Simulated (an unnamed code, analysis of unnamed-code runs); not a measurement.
# V_H in monolayer CaHBr: energy, spin and levels, part 2 of 3

Question: what does V_H cost in monolayer CaHBr, which spin state does it take, and where do its states lie against the vacuum level? Model: a cell of 54 host atoms with 1 H taken out, with vacuum above and below.

unnamed code; plane-wave PAW DFT, PBE, LDA and PBEsol; supercells relaxed in a periodic cell with vacuum, the primitive cell and the final single points with the Coulomb interaction cut along the normal.

So far. Step 4 (Band edges against the vacuum level): The band edges were searched for over the zone, on the density of this mesh. The valence top lies 6.85 eV and the conduction bottom 2.63 eV below the vacuum level: a gap of 4.22 eV.

## 5. Relaxing the neutral defect

Level of this step: plane-wave PAW DFT, PBE, fully periodic cell with vacuum; relaxation of a defect in a monolayer at fixed charge, a uniform background where charged (unnamed code).

Atoms start from random displacements, so no symmetry is imposed. The relaxation runs in a plain periodic cell, 19 Å high against 38 Å with the cut-off, with 14 Å between the perfect sheet and its image; that is cheaper, but a defect with a dipole feels the field of its images there. The electron count is odd, and the moment is held at 1 μB.

Contents of q0_M1.relax/input.yaml:

```yaml
crystal:
  lattice:
    - [11.48911027, 0.0, 0.0]
    - [0.0, 11.48911027, 0.0]
    - [0.0, 0.0, 19.0]
  atoms:
    - { symbol: Ca, position: [0.0, 0.0, 0.56826808] }
    - { symbol: Ca, position: [0.16666667, 0.16666667, 0.43173192] }
    - { symbol: H, position: [0.16666667, 0.0, 0.5] }
    - { symbol: H, position: [0.0, 0.16666667, 0.5] }
    - { symbol: Br, position: [0.16666667, 0.16666667, 0.64089359] }
    - { symbol: Br, position: [0.0, 0.0, 0.35910641] }
    - { symbol: Ca, position: [0.0, 0.33333333, 0.56826808] }
    - { symbol: Ca, position: [0.16666667, 0.5, 0.43173192] }
    - { symbol: H, position: [0.16666667, 0.33333333, 0.5] }
    - { symbol: H, position: [0.0, 0.5, 0.5] }
    - { symbol: Br, position: [0.16666667, 0.5, 0.64089359] }
    - { symbol: Br, position: [0.0, 0.33333333, 0.35910641] }
    - { symbol: Ca, position: [0.0, 0.66666667, 0.56826808] }
    - { symbol: Ca, position: [0.16666667, 0.83333333, 0.43173192] }
    - { symbol: H, position: [0.16666667, 0.66666667, 0.5] }
    - { symbol: H, position: [0.0, 0.83333333, 0.5] }
    - { symbol: Br, position: [0.16666667, 0.83333333, 0.64089359] }
    - { symbol: Br, position: [0.0, 0.66666667, 0.35910641] }
    - { symbol: Ca, position: [0.33333333, 0.0, 0.56826808] }
    - { symbol: Ca, position: [0.5, 0.16666667, 0.43173192] }
    - { symbol: H, position: [0.5, 0.0, 0.5] }
    - { symbol: H, position: [0.33333333, 0.16666667, 0.5] }
    - { symbol: Br, position: [0.5, 0.16666667, 0.64089359] }
    - { symbol: Br, position: [0.33333333, 0.0, 0.35910641] }
    - { symbol: Ca, position: [0.33333333, 0.33333333, 0.56826808] }
    - { symbol: Ca, position: [0.5, 0.5, 0.43173192] }
    - { symbol: H, position: [0.5, 0.33333333, 0.5] }
    - { symbol: H, position: [0.33333333, 0.5, 0.5] }
    - { symbol: Br, position: [0.5, 0.5, 0.64089359] }
    - { symbol: Br, position: [0.33333333, 0.33333333, 0.35910641] }
    - { symbol: Ca, position: [0.33333333, 0.66666667, 0.56826808] }
    - { symbol: Ca, position: [0.5, 0.83333333, 0.43173192] }
    - { symbol: H, position: [0.33333333, 0.83333333, 0.5] }
    - { symbol: Br, position: [0.5, 0.83333333, 0.64089359] }
    - { symbol: Br, position: [0.33333333, 0.66666667, 0.35910641] }
    - { symbol: Ca, position: [0.66666667, 0.0, 0.56826808] }
    - { symbol: Ca, position: [0.83333333, 0.16666667, 0.43173192] }
    - { symbol: H, position: [0.83333333, 0.0, 0.5] }
    - { symbol: H, position: [0.66666667, 0.16666667, 0.5] }
    - { symbol: Br, position: [0.83333333, 0.16666667, 0.64089359] }
    - { symbol: Br, position: [0.66666667, 0.0, 0.35910641] }
    - { symbol: Ca, position: [0.66666667, 0.33333333, 0.56826808] }
    - { symbol: Ca, position: [0.83333333, 0.5, 0.43173192] }
    - { symbol: H, position: [0.83333333, 0.33333333, 0.5] }
    - { symbol: H, position: [0.66666667, 0.5, 0.5] }
    - { symbol: Br, position: [0.83333333, 0.5, 0.64089359] }
    - { symbol: Br, position: [0.66666667, 0.33333333, 0.35910641] }
    - { symbol: Ca, position: [0.66666667, 0.66666667, 0.56826808] }
    - { symbol: Ca, position: [0.83333333, 0.83333333, 0.43173192] }
    - { symbol: H, position: [0.83333333, 0.66666667, 0.5] }
    - { symbol: H, position: [0.66666667, 0.83333333, 0.5] }
    - { symbol: Br, position: [0.83333333, 0.83333333, 0.64089359] }
    - { symbol: Br, position: [0.66666667, 0.66666667, 0.35910641] }
basis:
  ecutwfc: 420
  xc_grid: 2
hamiltonian:
  xc: pbe
kpoints:
  mp_grid: { grid: [1, 1, 1] }
magnetization:
  spin_polarized: true
  initial_magnetization: 1
  spin_locking: { lock_magnetization: hard }
scf:
  occupations: { method: fixed }
  max_iter: 100
output:
  forces: true
relax:
  f_tol: 0.03
  max_steps: 80
  random_displacement: { amplitude: 0.03, seed: 8666 }
```

Run with:

```
$ dft run input.yaml --threads 4 --pin off --max-ram 10362MiB --backend cpu --events-out ev --progress --plain --runs-dir out
```

Numbers of over 12 decimals in the logs are rounded to 6 here.

Log:

```text
[...]
Crystal: 53 atoms, lattice volume = 2507.993 Å³
Basis set: ecut = 420 eV, 48983 PW (Γ), exchange–correlation on 160×160×256 points (8 copies of the dense FFT grid, shifted against one another)
Bands: 215, of which v1, the nominal top of the filled ones, is band 162 counted from 1 (161 counted from 0)
Symmetry: 1 space group operations
k-points: 1
[...]
Starting moments: Σ|m| = 1 μB on 53 of 53 sites
[...]
SCF iter   1: F=—  HF=-83150.671806 eV  |F-HF|=—  |Δ(HF+E_count)|=         —  Δρ=1.46e-2 (↑1.40e-2 ↓1.46e-2)  dr2=3.41e1  dr2_m=5.38e-2  M=1.000 μB ∫|m|=1.032 μB  β_m=0.30  ethr=3.10e-3  ⟨swp⟩=10.0  Hψ=1422  notcnv=0  defer=98
[...]
spin=Collinear: Resta preconditioning applied to the charge; magnetization (m = ρ↑ − ρ↓) channel mixes plain (no charge-response kernel on spin).
SCF iter   2: F=—  HF=-83143.979630 eV  |F-HF|=—  |Δ(HF+E_count)|=    6.69e0  Δρ=9.11e-3 (↑8.67e-3 ↓9.11e-3)  dr2=1.14e1  dr2_m=3.12e-2  M=1.000 μB ∫|m|=1.027 μB  β_m=0.51  ethr=3.10e-3  ⟨swp⟩=2.5  Hψ=612  notcnv=0  defer=96
[...]
SCF iter   7: F=-83141.155508 eV  HF=-83141.155504 eV  |F-HF|=4.57e-6  |Δ(HF+E_count)|=   4.76e-5  Δρ=7.88e-6 (↑7.88e-6 ↓7.88e-6)  dr2=4.68e-6  dr2_m=6.17e-8  M=1.000 μB ∫|m|=1.034 μB  ethr=6.97e-9  ⟨swp⟩=5.5  Hψ=1647  notcnv=0
SCF 1 converged in 7 iterations: F = -83141.155508 eV  dr2 = 4.68e-6
[...]
relax step   1: F+E_penalty+E_count = -83141.15550815 eV  Δ(F+E_penalty+E_count) = +0.000e0 eV  max|allowed force component| = 2.809e-1 eV/Å  Δτ_max = 0.0000 Å  (7 SCF iters, dr2 threshold 2.25e-5 eV, accepted)
[...]
relax step   2: F+E_penalty+E_count = -83140.97049383 eV  Δ(F+E_penalty+E_count) = +1.850e-1 eV  max|allowed force component| = 5.784e-1 eV/Å  Δτ_max = 0.1601 Å  (6 SCF iters, dr2 threshold 4.93e-6 eV, rejected (line search))
[...]
relax step   3: F+E_penalty+E_count = -83141.24501497 eV  Δ(F+E_penalty+E_count) = -8.951e-2 eV  max|allowed force component| = 1.115e-2 eV/Å  Δτ_max = 0.0523 Å  (7 SCF iters, accepted)
SCF converged after 7 iterations
Stability checked in part: among states of this total moment the steps that led to this state did not find it unstable. No probe was made; neither looks for a lower state of another moment (fixed_total_moment; see scf.lower_state_search)
Magnetization: 1.0000 μB (162.0000 up, 161.0000 down)
Absolute magnetization: 1.0374 μB (∫|ρ↑−ρ↓|, with the PAW one-centre terms)
[...]
Per-site moments (μB) at R_I (Å): [(0.000164903, 0.953082), (0.000166278, 0.953451), (1.2992311552331672e-5, 0.953252), [... 50 left out ...]
Free energy (F): -83141.245015 eV
[...]
Internal energy: -83141.245015 eV  (E = F + TS)
E sigma→0 (E₀):  -83141.245015 eV
Fermi energy:    0.583755 (↑ 0.583755, ↓ -2.254174) eV
[...]
--- Forces (eV/Å), atoms counted from 1 ---
  atom   1  Ca     0.00382954    -0.00131043     0.00478004
  atom   2  Ca     0.00148759     0.00073810     0.00270099
  [... 23 atoms left out ...]
  atom  26  Ca     0.00052291    -0.00270910     0.00389156
  [... 1 atom left out ...]
  atom  28  H     -0.00144518    -0.00155732     0.00181457
  [... 2 atoms left out ...]
  atom  31  Ca     0.00031657    -0.00107233    -0.00176012
  atom  32  Ca     0.00182084     0.00762405     0.00460491
  atom  33  H     -0.00395758     0.00018047    -0.00311760
  atom  34  Br    -0.00173292     0.01114667     0.00725268
  [... 10 atoms left out ...]
  atom  45  H     -0.00007853    -0.00092342     0.00484721
  [... 2 atoms left out ...]
  atom  48  Ca     0.00449873    -0.00302742    -0.00587981
  [... 2 atoms left out ...]
  atom  51  H      0.00078591    -0.00021782     0.00006834
  [... 1 atom left out ...]
  atom  53  Br     0.00332378     0.00264984    -0.00256206
  max |Σ_I F_I| component: 1.54e-5 eV/Å
--- Relaxed structure (3 steps of the walk, 2 accepted, 0 SCFs on fresh bases) ---
  F+E_penalty+E_count = -83141.24501497 eV   max|allowed force component| = 1.115e-2 eV/Å
  atoms:
    - { symbol: Ca, position: [-0.000388, 0.000220, 0.568067] }
    - { symbol: Ca, position: [0.166147, 0.166752, 0.431728] }
    [... 23 atoms left out ...]
    - { symbol: Ca, position: [0.499659, 0.498077, 0.429991] }
    [... 1 atom left out ...]
    - { symbol: H, position: [0.334167, 0.501301, 0.499925] }
    [... 2 atoms left out ...]
    - { symbol: Ca, position: [0.330911, 0.666680, 0.569934] }
    - { symbol: Ca, position: [0.499612, 0.835357, 0.429968] }
    - { symbol: H, position: [0.334281, 0.832232, 0.500032] }
    - { symbol: Br, position: [0.499793, 0.832560, 0.640258] }
    [... 10 atoms left out ...]
    - { symbol: H, position: [0.665158, 0.501292, 0.499850] }
    [... 2 atoms left out ...]
    - { symbol: Ca, position: [0.668424, 0.666784, 0.569930] }
    [... 2 atoms left out ...]
    - { symbol: H, position: [0.665153, 0.832185, 0.499900] }
    [... 1 atom left out ...]
    - { symbol: Br, position: [0.665916, 0.666611, 0.359459] }
```

Run time: 53 s. Hardware: 4 threads of Arm Neoverse V1, shared host; peak memory 2.8 GiB; 3.5 min of CPU time.

In the next tables energies count from the displaced start, and moves from the positions in the input.

Step by step:

```tsv
step	energy less that of the first step (eV)	largest force component (eV/Å)
1	0.0000	0.2809
2	0.1850	0.5784
3	-0.0895	0.0111
```

Relaxation step 2 was tried and not accepted.

The atoms that moved most (Å, from the sites as typed, ahead of the random displacement, the mean shift of all atoms taken out):

```tsv
atom	dx	dy	dz	length
Ca31	-0.024	-0.001	0.033	0.040
Ca48	0.024	0.001	0.032	0.040
Ca32	-0.001	0.023	-0.033	0.040
Ca26	0.000	-0.023	-0.032	0.039
H33	0.015	-0.013	0.001	0.020
H45	-0.013	0.014	-0.002	0.020
H28	0.013	0.014	-0.001	0.020
H51	-0.014	-0.014	-0.001	0.019
```

The atoms nearest to the centre after the run:

```tsv
atom	distance (Å)
Ca48	2.347
Ca26	2.350
Ca32	2.351
Ca31	2.354
H45	2.685
H51	2.686
H28	2.691
H33	2.691
```

With the common shift of the atoms taken out, the largest displacement is 0.04 Å, and the sheet with its defect is 0.00 Å thicker than the perfect one.

## 6. Energies and states on the vacuum scale

Single points with the cut-off give energies without the images along the normal, and levels against the vacuum; the images in the plane remain.

The cell differs from the one that the last finished run ended in (c 19.000 → 38.000 Å).

Contents of q0_M1.point.pbe/input.yaml:

```yaml
crystal:
  lattice:
    - [11.48911027, 0.0, 0.0]
    - [0.0, 11.48911027, 0.0]
    - [0.0, 0.0, 38.0]
  atoms:
    - { symbol: Ca, position: [-0.00038774, 0.00022012, 0.53403364] }
    - { symbol: Ca, position: [0.16614735, 0.16675166, 0.46586407] }
[... 23 atom lines left out ...]
    - { symbol: Ca, position: [0.49965858, 0.49807738, 0.46499531] }
[... 4 atom lines left out ...]
    - { symbol: Ca, position: [0.33091067, 0.66667958, 0.53496707] }
    - { symbol: Ca, position: [0.49961222, 0.83535701, 0.46498417] }
[... 12 atom lines left out ...]
    - { symbol: H, position: [0.66515826, 0.50129218, 0.49992495] }
[... 2 atom lines left out ...]
    - { symbol: Ca, position: [0.66842375, 0.66678371, 0.5349648] }
[... 2 atom lines left out ...]
    - { symbol: H, position: [0.66515265, 0.83218458, 0.49995] }
[... 1 atom line left out ...]
    - { symbol: Br, position: [0.66591612, 0.66661108, 0.42972968] }
  periodic: [true, true, false]
basis:
  ecutwfc: 420
  xc_grid: 2
hamiltonian:
  xc: pbe
kpoints:
  mp_grid: { grid: [1, 1, 1] }
magnetization:
  spin_polarized: true
  initial_magnetization: 1
  spin_locking: { lock_magnetization: hard }
scf:
  occupations: { method: fixed }
  max_iter: 100
output:
  forces: true
  eigenvalues: true
  eigenstates: { localisation: true }
  populations: true
checkpoint:
  write: "../q0_M1.point.pbe.run"
  compress: false
  write_wavefunctions: false
  write_every: 100000
```

Log:

```text
[...]
Crystal: 53 atoms, lattice volume = 5015.987 Å³
Basis set: ecut = 420 eV, 97983 PW (Γ), exchange–correlation on 160×160×512 points (8 copies of the dense FFT grid, shifted against one another)
Bands: 215, of which v1, the nominal top of the filled ones, is band 162 counted from 1 (161 counted from 0)
Symmetry: 1 space group operations
[...]
k-points: 1
[...]
Starting moments: Σ|m| = 1 μB on 53 of 53 sites
[...]
SCF iter   1: F=—  HF=-83150.750315 eV  |F-HF|=—  |Δ(HF+E_count)|=         —  Δρ=1.03e-2 (↑9.95e-3 ↓1.03e-2)  dr2=3.39e1  dr2_m=5.14e-2  M=1.000 μB ∫|m|=1.031 μB  β_m=0.30  ethr=3.10e-3  ⟨swp⟩=9.0  Hψ=2262  notcnv=0  defer=104
[...]
SCF iter  11: F=-83141.245015 eV  HF=-83141.245015 eV  |F-HF|=2.65e-9  |Δ(HF+E_count)|=   2.68e-8  Δρ=1.38e-7 (↑1.33e-7 ↓1.38e-7)  dr2=2.90e-9  dr2_m=2.57e-10  M=1.000 μB ∫|m|=1.036 μB  ethr=1.10e-11  ⟨swp⟩=3.0  Hψ=897  notcnv=0
SCF 1 converged in 11 iterations: F = -83141.245015 eV  dr2 = 2.90e-9
[...]
SCF converged after 11 iterations
[...]
Magnetization: 1.0000 μB (162.0000 up, 161.0000 down)
Absolute magnetization: 1.0374 μB (∫|ρ↑−ρ↓|, with the PAW one-centre terms)
[...]
Per-site moments (μB) at R_I (Å): [(0.000164781, 0.953082), (0.000166121, 0.953451), (1.3493452453277226e-5, 0.953252), [... 50 left out ...]
Free energy (F): -83141.245015 eV
[...]
Internal energy: -83141.245015 eV  (E = F + TS)
E sigma→0 (E₀):  -83141.245015 eV
Fermi energy:    -4.033312 (↑ -4.033312, ↓ -6.871195) eV
[...]
--- Forces (eV/Å), atoms counted from 1 ---
  atom   1  Ca     0.00382182    -0.00130607     0.00486085
  atom   2  Ca     0.00148997     0.00073920     0.00277482
  [... 23 atoms left out ...]
  atom  26  Ca     0.00052552    -0.00270742     0.00395659
  [... 1 atom left out ...]
  atom  28  H     -0.00144036    -0.00154035     0.00178385
  atom  29  Br    -0.00450194    -0.00595910     0.00727399
  [... 1 atom left out ...]
  atom  31  Ca     0.00032570    -0.00107129    -0.00169989
  atom  32  Ca     0.00181935     0.00761695     0.00467420
  atom  33  H     -0.00394361     0.00015868    -0.00315093
  atom  34  Br    -0.00175850     0.01113652     0.00719004
  [... 10 atoms left out ...]
  atom  45  H     -0.00009139    -0.00090828     0.00480008
  [... 2 atoms left out ...]
  atom  48  Ca     0.00448908    -0.00303220    -0.00583130
  [... 2 atoms left out ...]
  atom  51  H      0.00076560    -0.00022932     0.00001786
  [... 2 atoms left out ...]
  max |Σ_I F_I| component: 1.13e-6 eV/Å
--- Band table (eV) ---
[...]
° read free of the cell's end (the report's vacuum.weakly_bound_levels)
--- Löwdin populations: 53 sites ---
  site symbol       q [e]    m [muB]
     0     Ca      8.4173     0.0004
     1     Ca      8.4172     0.0004
  [... 23 atoms left out ...]
    25     Ca      8.4783     0.0854
  [... 1 atom left out ...]
    27      H      1.6784     0.0042
    28     Br      7.6481     0.0120
  [... 1 atom left out ...]
    30     Ca      8.4780     0.0849
    31     Ca      8.4783     0.0853
    32      H      1.6784     0.0042
    33     Br      7.6482     0.0120
  [... 10 atoms left out ...]
    44      H      1.6784     0.0042
  [... 2 atoms left out ...]
    47     Ca      8.4781     0.0850
  [... 2 atoms left out ...]
    50      H      1.6785     0.0042
  [... 2 atoms left out ...]
  spilling = 0.015529 (of n_electrons = 323.000000)
```

The job ended after 1.9 min (4 threads; peak memory 6 GiB).

With the cut-off the largest force on the relaxed structure is 0.013 eV/Å, so the structure stays at rest.

From eigenstates.tsv, first k-point; energies on the run's zero. The participation number counts the atoms that a state is spread over, of 53; bands count from 0.

```tsv
spin	band	energy (eV)	occupation	participation	largest share on	share
down	155	-7.187	1.00	15.9	H44	0.15
down	156	-7.170	1.00	17.2	Br23	0.13
down	157	-7.160	1.00	15.8	H4	0.13
down	158	-7.160	1.00	15.5	H51	0.16
down	159	-7.159	1.00	16.4	H45	0.15
down	160	-6.871	1.00	27.3	H9	0.05
down	161	-2.825	0.00	9.6	Ca26	0.15
down	162	-2.603	0.00	40.0	Ca2	0.04
down	163	-2.147	0.00	34.6	Ca8	0.06
down	164	-2.147	0.00	34.6	Ca14	0.06
down	165	-2.145	0.00	32.4	Ca20	0.08
up	156	-7.171	1.00	17.2	Br23	0.13
up	157	-7.166	1.00	20.0	H51	0.09
up	158	-7.166	1.00	16.5	H33	0.12
up	159	-7.165	1.00	16.8	H45	0.12
up	160	-6.879	1.00	27.2	H9	0.05
up	161	-4.033	1.00	8.4	Ca26	0.16
up	162	-2.628	0.00	39.7	Ca31	0.04
up	163	-2.163	0.00	35.7	Ca36	0.06
up	164	-2.162	0.00	35.7	Ca43	0.05
up	165	-2.160	0.00	34.3	Ca13	0.07
up	166	-2.145	0.00	36.4	Ca1	0.06
```

Under PBE at the zone centre alone, the highest filled state is spin up, spread over 8 of 53 atoms, and the lowest empty one, 1.21 eV above it, is spin down, spread over 10 of 53 atoms.

Valence electrons by atom (Löwdin), nearest atoms first, with the excess over far atoms of the same element, which can also hold differences between inequivalent host sites (the log counts sites from 0):

```tsv
atom	distance from the centre (Å)	electrons	excess
Ca48	2.35	8.478	0.060
Ca26	2.35	8.478	0.060
Ca32	2.35	8.478	0.060
Ca31	2.35	8.478	0.060
H45	2.69	1.678	-0.002
H51	2.69	1.678	-0.002
H28	2.69	1.678	-0.002
H33	2.69	1.678	-0.002
```

The largest moments in the atoms' spheres: Ca32 0.04, Ca26 0.04, Ca48 0.04, Ca31 0.04, Br35 0.01, Br34 0.01 μB.

Formation energy from total energies, with H (H2 molecule) as references:

```tsv
total moment (μB)	formation energy (eV)
1	1.36
```

Levels in the gap that spread over about a quarter of the atoms at most (wider ones, and those within about 0.1 eV of an edge, are left out):

```tsv
spin	occupation	above the perfect sheet's valence top (eV)	atoms it spreads over
down	0.00	4.03	9.6
up	1.00	2.82	8.4
```

(Part 2 of 3 ends here.)

[Logs are printed without paths, hosts, clocks, repeated set-up lines and the standing remarks that a program may print on its own settings, such as how far it seeks lower states.]

[Hosts, paths, dates, database ids (printed as entryN), source tags and the programs' standing remarks are cut or masked in the printed files.]

[Maps of the electrostatic potential energy from the unnamed code leave out the sawtooth potential of an applied field or a dipole correction, so their vacuum need not be flat.]
